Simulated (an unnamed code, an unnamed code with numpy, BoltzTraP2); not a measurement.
# AgCl: polar coupling, polarons and model mobilities

Wanted: Fröhlich constants, polaron energies and a first estimate of mobilities in AgCl. The cell was relaxed beforehand at this level; its volume lies 10.1 % under that of the starting entry.

Main program and level: unnamed code; DFT LDA, scalar-relativistic, plane waves, PAW.

**1. Set-up**

It takes space group Cmcm (No. 63, orthorhombic). The conventional cell has a = 3.661 Å, b = 10.636 Å, c = 3.768 Å, α = 90.00°, β = 90.00°, γ = 90.00°. Ag has 7 Cl at 2.65 to 3.11 Å and 2 Ag at 2.85 Å nearest. Cl has 7 Ag at 2.65 to 3.11 Å nearest. Farther neighbours and most contacts between anions are not listed.

Coordinates:

```cif
data_structure
_symmetry_space_group_name_H-M 'Cmcm'
_symmetry_Int_Tables_number 63
_cell_length_a 3.6607
_cell_length_b 10.6358
_cell_length_c 3.7676
_cell_angle_alpha 90.000
_cell_angle_beta 90.000
_cell_angle_gamma 90.000
_cell_volume 146.69
loop_
_atom_site_label
_atom_site_type_symbol
_atom_site_symmetry_multiplicity
_atom_site_Wyckoff_symbol
_atom_site_fract_x
_atom_site_fract_y
_atom_site_fract_z
_atom_site_occupancy
Ag1 Ag 4 c 0.00000 0.60040 0.75000 1
Cl1 Cl 4 c 0.50000 0.63652 0.25000 1
```

**2. Tight relaxation**

The runs that follow take small differences, which need a base closer to rest than an ordinary relaxation gives.

The input, input.yaml:

```yaml
crystal:
  lattice:
    - [1.8303371797, -5.317914209, 0.0]
    - [1.8303371797, 5.317914209, 0.0]
    - [0.0, 0.0, 3.7676414255]
  atoms:
    - { symbol: Ag, position: [0.3996042228, 0.6003957772, 0.75] }
    - { symbol: Ag, position: [0.6003957772, 0.3996042228, 0.25] }
    - { symbol: Cl, position: [0.8634784643, 0.1365215357, 0.25] }
    - { symbol: Cl, position: [0.1365215357, 0.8634784643, 0.75] }
kpoints:
  mp_grid: { grid: [10, 10, 10] }
hamiltonian:
  xc: lda
scf:
  occupations: { method: fixed }
output:
  forces: true
  stress: true
  eigenvalues: true
relax:
  adjacent_minimum: "off"
  f_tol: 0.001
  max_steps: 60
  cell: { stress_tol: 0.01 }
```

Command:

```console
$ dft run input.yaml --threads 2 --pin off --max-ram 5120MiB --backend cpu --events-out ev --progress --plain --runs-dir out
```

Numbers of over 12 decimals in the logs are rounded to 6 here.

The log of the run:

```text
Engine: dft, x86_64-unknown-linux-gnu
Pseudopotentials: kind: paw
Pseudopotential: Ag, paw, valence charge 19, recommended cutoff 420 eV (normal), Ag.paw
Pseudopotential: Cl, paw, valence charge 7, recommended cutoff 420 eV (normal), Cl.paw
Functional definition: SPW92
  exchange = slater_x
  correlation = pw_c
Crystal: 4 atoms, lattice volume = 73.345 Å³
Basis set: ecut = 420 eV, 1431 PW (Γ)
[...]
cell:  # Å, volume = 73.3479 Å³
    - [1.831625, -5.314628, 0.0]
    - [1.831625, 5.314628, 0.0]
    - [0.0, 0.0, 3.767454]
  atoms:
    - { symbol: Ag, position: [0.399640, 0.600360, 0.750000] }
    - { symbol: Ag, position: [0.600360, 0.399640, 0.250000] }
    - { symbol: Cl, position: [0.863401, 0.136599, 0.250000] }
    - { symbol: Cl, position: [0.136599, 0.863401, 0.750000] }
[key lines of the parts left out:]
SCF converged after 5 iterations
Free energy (F): -17005.821863 eV
Fermi energy:    10.309636 eV
P = ⅓ Tr σ = 0.0005 GPa (0.005 kbar)
```

Elapsed: 41 s, on 2 threads of Intel Xeon Platinum 8488C (Sapphire Rapids), shared host; peak memory 0.66 GiB.

Little changed from the start: no atom moved by 0.005 Å and no cell edge by 0.1 %.

This step gave:

* free energy: -17005.8219 eV
* pressure: 4.65e-4 GPa
* energy per atom: -4251.4555 eV
* volume per atom: 18.34 Å³
* VBM k: 0.2, 0.3, 0
* CBM k: 0, 0, 0
* gap on the ground-state mesh: 0.2786 eV
* direct gap on the ground-state mesh: 1.847 eV

**3. Curvature at the band edges**

Central differences along 13 directions give the curvature at each extremum. Two step lengths are used, which the caption names.

The input, input.yaml:

```yaml
crystal:
  lattice:
    - [1.8316253848, -5.31462781, 0.0]
    - [1.8316253848, 5.31462781, 0.0]
    - [0.0, 0.0, 3.7674535672]
  atoms:
    - { symbol: Ag, position: [0.3996403284, 0.6003596716, 0.75] }
    - { symbol: Ag, position: [0.6003596716, 0.3996403284, 0.25] }
    - { symbol: Cl, position: [0.8634009932, 0.1365990068, 0.25] }
    - { symbol: Cl, position: [0.1365990068, 0.8634009932, 0.75] }
kpoints:
  mp_grid: { grid: [10, 10, 10] }
hamiltonian:
  xc: lda
scf:
  occupations: { method: gaussian, width: 0.01 }
  n_extra_bands: 10
output:
  eigenvalues: true
  eigenstates:
    kpoints:
      - [0.0, 0.0, 0.0]
      - [0.002332098, 0.002332098, 0.0]
      - [-0.006766794, 0.006766794, 0.0]
      - [0.0, 0.0, 0.004796871]
      - [-0.003135804, 0.006433888, 0.0]
      - [0.006433888, -0.003135804, 0.0]
      - [0.001649042, 0.001649042, 0.0033919]
      - [0.001649042, 0.001649042, -0.0033919]
      [... 151 more points cut here ...]
checkpoint:
  read: start.run
  write: ck
  compress: false
  write_wavefunctions: false
  write_every: 100000
```

The log of the run:

```text
[...]
Crystal: 4 atoms, lattice volume = 73.348 Å³
Basis set: ecut = 420 eV, 1431 PW (Γ)
Bands: 36, of which v1, the nominal top of the filled ones, is band 26 counted from 1 (25 counted from 0)
Symmetry: 8 space group operations
[...]
k-points: 186 of 1000
[...]
--- Band table (eV; the first three rows and the last of 186) ---
  k-point 0: bands = [... 22 lower, 7.8633, 8.2555, 8.5764, 8.7416, 10.5882, 13.2617, 18.2541, 18.3169, ... 6 higher]
  k-point 1: bands = [... 22 lower, 8.2079, 8.2722, 8.5595, 8.8234, 11.0344, 13.5461, 18.0942, 18.3739, ... 6 higher]
  k-point 2: bands = [... 22 lower, 8.4438, 8.6504, 8.9366, 9.0968, 11.9292, 14.2784, 17.5695, 18.5249, ... 6 higher]
  k-point 185: bands = [... 22 lower, 9.4735, 9.4735, 10.1487, 10.1487, 13.5688, 13.5688, 17.5433, 17.5433, ... 6 higher]
[key lines of the parts left out:]
SCF converged after 2 iterations
Free energy (F): -17005.821863 eV
Fermi energy:    10.449168 eV
```

Elapsed: 12 s, on 2 threads; peak memory 0.64 GiB; 23 s of CPU time.

This step gave:

```yaml
gap: 0.2744 eV
least_direct_gap_at_the_extrema: 1.847 eV
```

Principal masses from central differences at 0.008 and 0.03 1/Å; none where several bands meet, where no mass tensor could be fitted or where the gap at the point is too small for a parabola. Band extrema:

```tsv
band	point	k1	k2	k3	valleys in the zone	degeneracy	E - E_VBM (eV)	direct gap there (eV)	m1 (m_e)	m2 (m_e)	m3 (m_e)	DOS mass of one valley (m_e)	conductivity mass (m_e)	non-parabolicity (1/eV)
conduction	Γ	0	0	0	1	1	0.2744	1.847	0.202	0.205	0.347	0.243	0.236	-
valence	Γ-SIGMA_0 0.87	0.2439	0.2439	0	2	1	0	2.644	0.461	0.692	7.97	1.37	0.802	-
valence	Z	0	0	-0.5	1	2	-0.1192	4.463	-	-	-	-	-	-
```

The refined gap is 0.274 eV, 4 meV under the value on the ground-state mesh, which misses an extremum.

**4. Deformation potentials**

Levels of different cells share no zero. Differences between bands need none; single edges are taken against the potential at the nuclei and a deep semicore band.

This step: DFT LDA, scalar-relativistic, plane waves, PAW (unnamed code with numpy post-processing).

This step gave:

```
modulus for uniform scaling (Voigt)     : 76.8 GPa
conduction volume potential             : -4.55 eV, from the deepest semicore band
valence volume potential                : -3.769 eV, from the deepest semicore band
longitudinal constants                  : 108.1, 77.3, 103.4 GPa, along x, y and z of the run's Cartesian frame, ions relaxed
effective acoustic potentials           : 4.96, 4.31 eV, electrons and holes, as the scattering model takes them: the volume part, with a shear part where a uniaxial potential or b and d were obtained; below cubic symmetry the r.m.s. over the strain directions that were run, each counted once
bulk modulus                            : 68.5 GPa
volume deformation potential of the gap : -0.781 eV, dE_gap/dlnV
pressure coefficient of the gap         : 16.3 meV/GPa
```

Central differences at +-0.005; hydro per unit volume strain; mean over a degenerate set; potential at the nuclei: smooth potential under a Gaussian of 0.2 Å, mean over atoms; neither reference gives absolute potentials. Deformation, by row:

```tsv
strain	band	point	kx (Å⁻¹)	ky (Å⁻¹)	kz (Å⁻¹)	dE/d(strain), from the electrostatic potential at the nuclei (eV)	the same from the deepest semicore band (eV)	lowest branch less the mean (eV)	highest branch less the mean (eV)
hydro	conduction	Γ	0	0	0	-4.533	-4.55	-	-
hydro	valence	Γ-SIGMA_0 0.87	-0.837	0	0	-3.752	-3.769	-	-
xx	conduction	Γ	0	0	0	-6.338	-6.153	-	-
xx	valence	Γ-SIGMA_0 0.87	-0.837	0	0	-5.451	-5.267	-	-
yy	conduction	Γ	0	0	0	-1.786	-1.862	-	-
yy	valence	Γ-SIGMA_0 0.87	-0.837	0	0	-0.627	-0.703	-	-
zz	conduction	Γ	0	0	0	-5.462	-5.702	-	-
zz	valence	Γ-SIGMA_0 0.87	-0.837	0	0	-5.002	-5.241	-	-
```

One per cent more volume, by uniform scaling, moves the gap of 0.27 eV by -8 meV.

**5. Zone-centre phonons and dielectric response**

The response to fields and displacements at Γ gives ε∞, the Born charges and the optical modes.

This step: DFT LDA, scalar-relativistic, plane waves, PAW (unnamed code).

input.yaml, the sections that differ from step 3:

```yaml
scf:
  occupations: { method: fixed }
output:
  eigenvalues: true
phonons:
  method: dfpt
  dielectric: true
  rigid_motions: translations
# crystal, kpoints, hamiltonian: as in step 3
# checkpoint: removed
```

The log of the run:

```text
[...]
Crystal: 4 atoms, lattice volume = 73.348 Å³
Basis set: ecut = 420 eV, 1431 PW (Γ), exchange–correlation on 80×80×60 points (8 copies of the dense FFT grid, shifted against one another)
Bands: 32, of which v1, the nominal top of the filled ones, is band 26 counted from 1 (25 counted from 0)
[... 1 set-up line as in the run before ...]
k-points: 504 of 1000 (irreducible under 1 space group operation, time reversal used)
[...]
optical modes at Γ + LO–TO along q̂ = [1.0000, 0.0000, 0.0000]:
      ω (cm⁻¹)  modes    IR ((D/Å)²/amu)
[...]
optical modes at Γ + LO–TO along q̂ = [0.0000, 1.0000, 0.0000]:
      ω (cm⁻¹)  modes    IR ((D/Å)²/amu)
[...]
optical modes at Γ + LO–TO along q̂ = [0.0000, 0.0000, 1.0000]:
      ω (cm⁻¹)  modes    IR ((D/Å)²/amu)
[...]
158.21      1             0.0000
        184.40      1             3.0981
        197.07      1             0.0000
        197.22      1             0.0000
[key lines of the parts left out:]
SCF converged after 9 iterations
Free energy (F): -17005.821864 eV
Fermi energy:    10.309637 eV
```

The job ended after 10 min (2 threads; peak memory 3.9 GiB).

This step gave:

```yaml
point_group: mmm
```

ε∞:

```
6.77 0.00 0.00
0.00 5.91 0.00
0.00 0.00 6.43
```

ε₀ (ions relaxed, fixed cell):

```
11.87  0.00  0.00
 0.00 33.76  0.00
 0.00  0.00 10.94
```

Born charge (rows field, columns displacement) (e), principal values of the symmetric part by kind of site:

```tsv
atom	atoms with these values	low	middle	high	mean
Ag1	2	1.34	1.35	1.54	1.41
Cl3	2	-1.54	-1.35	-1.34	-1.41
```

In full for Ag1:

```
1.54 0.00 0.00
0.00 1.35 0.00
0.00 0.00 1.34
```

No LO-TO term; unit eigenvectors of the mass-weighted matrix. Modes at Γ, with each element's share of the kinetic energy:

```tsv
mode	frequency (cm⁻¹)	symmetry	Ag %	Cl %
1	0.0	-	75	25
2	0.0	-	75	25
3	0.0	-	75	25
4	32.8	B1g	84	16
5	57.4	B2u	25	75
6	77.0	B3g	86	14
7	90.2	Ag	98	2
8	141.4	B1u	25	75
9	152.9	B3u	25	75
10	158.2	B1g	16	84
11	197.1	-	2	98
12	197.2	-	14	86
```

Displacements in mode 4 (32.8 cm⁻¹), the largest set to 1:
```
Ag1 -1.00  0.00  0.00
Ag2  1.00  0.00  0.00
Cl3 -0.76  0.00  0.00
Cl4  0.76  0.00  0.00
```

Displacements in mode 8 (141.4 cm⁻¹), the largest set to 1:
```
Ag1  0.00  0.00 -0.33
Ag2  0.00  0.00 -0.33
Cl3  0.00  0.00  1.00
Cl4  0.00  0.00  1.00
```

The ions raise the dielectric constant from 6.37 to 18.9, as means over the axes. At Γ itself the modes leave out the LO-TO term; with it the longitudinal polar modes lie above their transverse partners.

**6. Polaron and mobility models**

The masses and dielectric data now enter closed formulas: Feynman's polaron for polar coupling, and, with the potentials and the stiffness, relaxation times for acoustic, polar and impurity scattering.

This step: DFT LDA, scalar-relativistic, plane waves, PAW (unnamed code with numpy post-processing).

This step gave:

```yaml
electron_hydrogenic_level: 9.04 meV, effective-mass donor or acceptor, conductivity mass and static constant
electron_bohr_radius: 42.3 Å
hole_hydrogenic_level: 30.7 meV, effective-mass donor or acceptor, conductivity mass and static constant
hole_bohr_radius: 12.4 Å
wannier_exciton_binding: 61.1, 6.98 meV, with eps_inf and with eps_static
```

Parabolic valleys; elastic rates added, polar scattering with in-scattering (Rode's ladder). Electrons at 300 K, model:

```tsv
n = N_ionised (cm^-3)	mobility (cm²/Vs)	|S| (uV/K)	conductivity (S/cm)	power factor (uW/cm K²)
1.00e15	134	907	0.0215	0.0177
1.00e16	134	709	0.215	0.108
1.00e17	132	512	2.11	0.555
1.00e18	126	323	20.3	2.11
1.00e19	137	151	219	4.99
1.00e20	193	41	3090	5.28
```

Isotropic Froehlich model, one effective LO mode; binding, v, w, mass and radius near 0 K, while the mobility takes v and w at 300 K. Polarons, by row:

```tsv
carrier	Froehlich alpha	alpha hw (meV)	Feynman binding energy (meV)	v	w	model mass v²/w² (band masses)	radius (Å)	Hellwarth mobility at 300 K (cm²/Vs)
electron	1.28	27.8	28.4	3.1	2.78	1.24	59.9	103
hole	3.04	65.9	69.2	3.39	2.49	1.85	15.8	9.2
```

300 K, model. Mobility, electron, mobility against carriers:

```tsv
carriers (cm^-3)	mobility, electron, mobility (cm²/Vs)
1.0e15	134
1.0e16	134
1.0e17	132
1.0e18	126
1.0e19	137
1.0e20	193
```

Models at n = N_ionised = 1e16 cm^-3; no intervalley or optical deformation scattering. Table of electron mobility by temperature; values in cm²/Vs:

```tsv
temperature (K)	Hellwarth polaron	acoustic	polar optical	impurity	total
100	364	43900	989	44600	896
150	195	23900	359	71200	345
200	143	15500	218	1.0e5	212
300	103	8460	137	1.6e5	134
400	86	5490	110	2.4e5	107
500	75.7	3930	95.2	3.1e5	92.2
700	63.5	2370	79.2	4.8e5	75.6
```

Models at n = N_ionised = 1e16 cm^-3; no intervalley or optical deformation scattering. Hole mobility, Hellwarth polaron against temperature:

```tsv
temperature (K)	hole mobility, Hellwarth polaron (cm²/Vs)
100	28.8
150	15.8
200	12
300	9.2
400	7.98
500	7.24
700	6.34
```

Formulas: α = (e²/4πε₀ħ)(1/ε∞ − 1/ε₀)√(m/2ħω) with the density-of-states mass of one valley; Feynman's variational v and w at temperature (Ōsaka), with Hellwarth's mobility on the conductivity mass; acoustic rate ∝ D² kT g(E)/C; Brooks–Herring impurities; elastic rates added at each energy, and the polar term solved with its in-scattering on Rode's ladder of energies E ± ħω; hydrogenic level 13.6 eV · m/ε₀² on the conductivity mass. The relaxation-time rows were computed again from the same inputs, since a first pass had left out the in-scattering and read low.

The models took:

| Item | Value |
| --- | --- |
| masses from | DFT LDA, scalar-relativistic, plane waves, PAW  |
| coupling from | DFT LDA, scalar-relativistic, plane waves, PAW  |
| ε∞ | 6.371  |
| ε static | 18.85  |
| LO energy | 21.66 meV, effective (Hellwarth-Biaggio B) |
| longitudinal modulus | 96.3 GPa |
| potential reference | deepest semicore band  |
| electron DOS mass | 0.243 m_e, one valley and band |
| electron conductivity mass | 0.236 m_e |
| electron valleys or bands | 1  |
| electron deformation potential | 4.96 eV (0.5 at least) |
| hole DOS mass | 1.37 m_e, one valley and band |
| hole conductivity mass | 0.802 m_e |
| hole valleys or bands | 2  |

**7. Summary of results**

| Quantity | Value |
| --- | --- |
| electron polaron | α = 1.28, binding 28.4 meV, Hellwarth mobility (polar modes) 103 cm²/Vs at 300 K |
| hole polaron | α = 3.04, binding 69.2 meV, Hellwarth mobility (polar modes) 9.2 cm²/Vs at 300 K |
| electron mobility, model, 300 K, 1e17 cm⁻³ | 132 cm²/Vs |
| electron hydrogenic level | 9.04 meV, effective-mass donor or acceptor, conductivity mass and static constant |
| electron bohr radius | 42.3 Å |
| hole hydrogenic level | 30.7 meV, effective-mass donor or acceptor, conductivity mass and static constant |
| hole bohr radius | 12.4 Å |
| Wannier exciton binding | 61.1, 6.98 meV, with eps_inf and with eps_static |

The relaxation-time mobilities include in-scattering, computed again from the inputs after a first pass without it. Both carriers couple with intermediate strength, and form large polarons of raised mass. No relaxation-time mobility is given for the hole: its polar coupling is too strong for a scattering picture. The continuum model cannot tell whether a carrier traps itself on a few atoms, as holes do in many halides and oxides. With so small a gap the lightly doped rows ignore the carriers excited across it. Two models stand side by side: the polaron model dresses the carrier and counts polar modes alone, while the relaxation-time model keeps the bare mass and adds acoustic and impurity scattering, so their mobilities need not agree. Hellwarth's formula also reads low where kT is well under the phonon energy, by about 3kT/2ħω. For electrons at 300 K and 1e16 cm⁻³ the polar optical scattering limits the model's mobility. The pressure coefficient in the table follows from the strain along each axis, since pressure strains this cell unevenly. The masses differ strongly by direction, which one averaged mobility hides. These are closed-form models on parabolic, isotropic bands, good for trends. They leave out intervalley, optical deformation and piezoelectric scattering, so where polar coupling is weak the mobilities can be several times too high, for holes up to ten times. Semilocal functionals usually give gaps that are too small, and light masses that are too light along with them. Spin–orbit coupling is left out, which can shift and split bands of the heavier elements. Below cubic symmetry pressure strains the axes unequally, so the pressure coefficient is built from the potentials along the axes and differs from −a/B.

[Launcher and loader lines and one remark on files are left out of these logs.]

[Logs are printed without paths, hosts, clocks, repeated set-up lines and the standing remarks that a program may print on its own settings, such as how far it seeks lower states.]

[Hosts, paths, dates, database ids (printed as entryN), source tags and the programs' standing remarks are cut or masked in the printed files.]
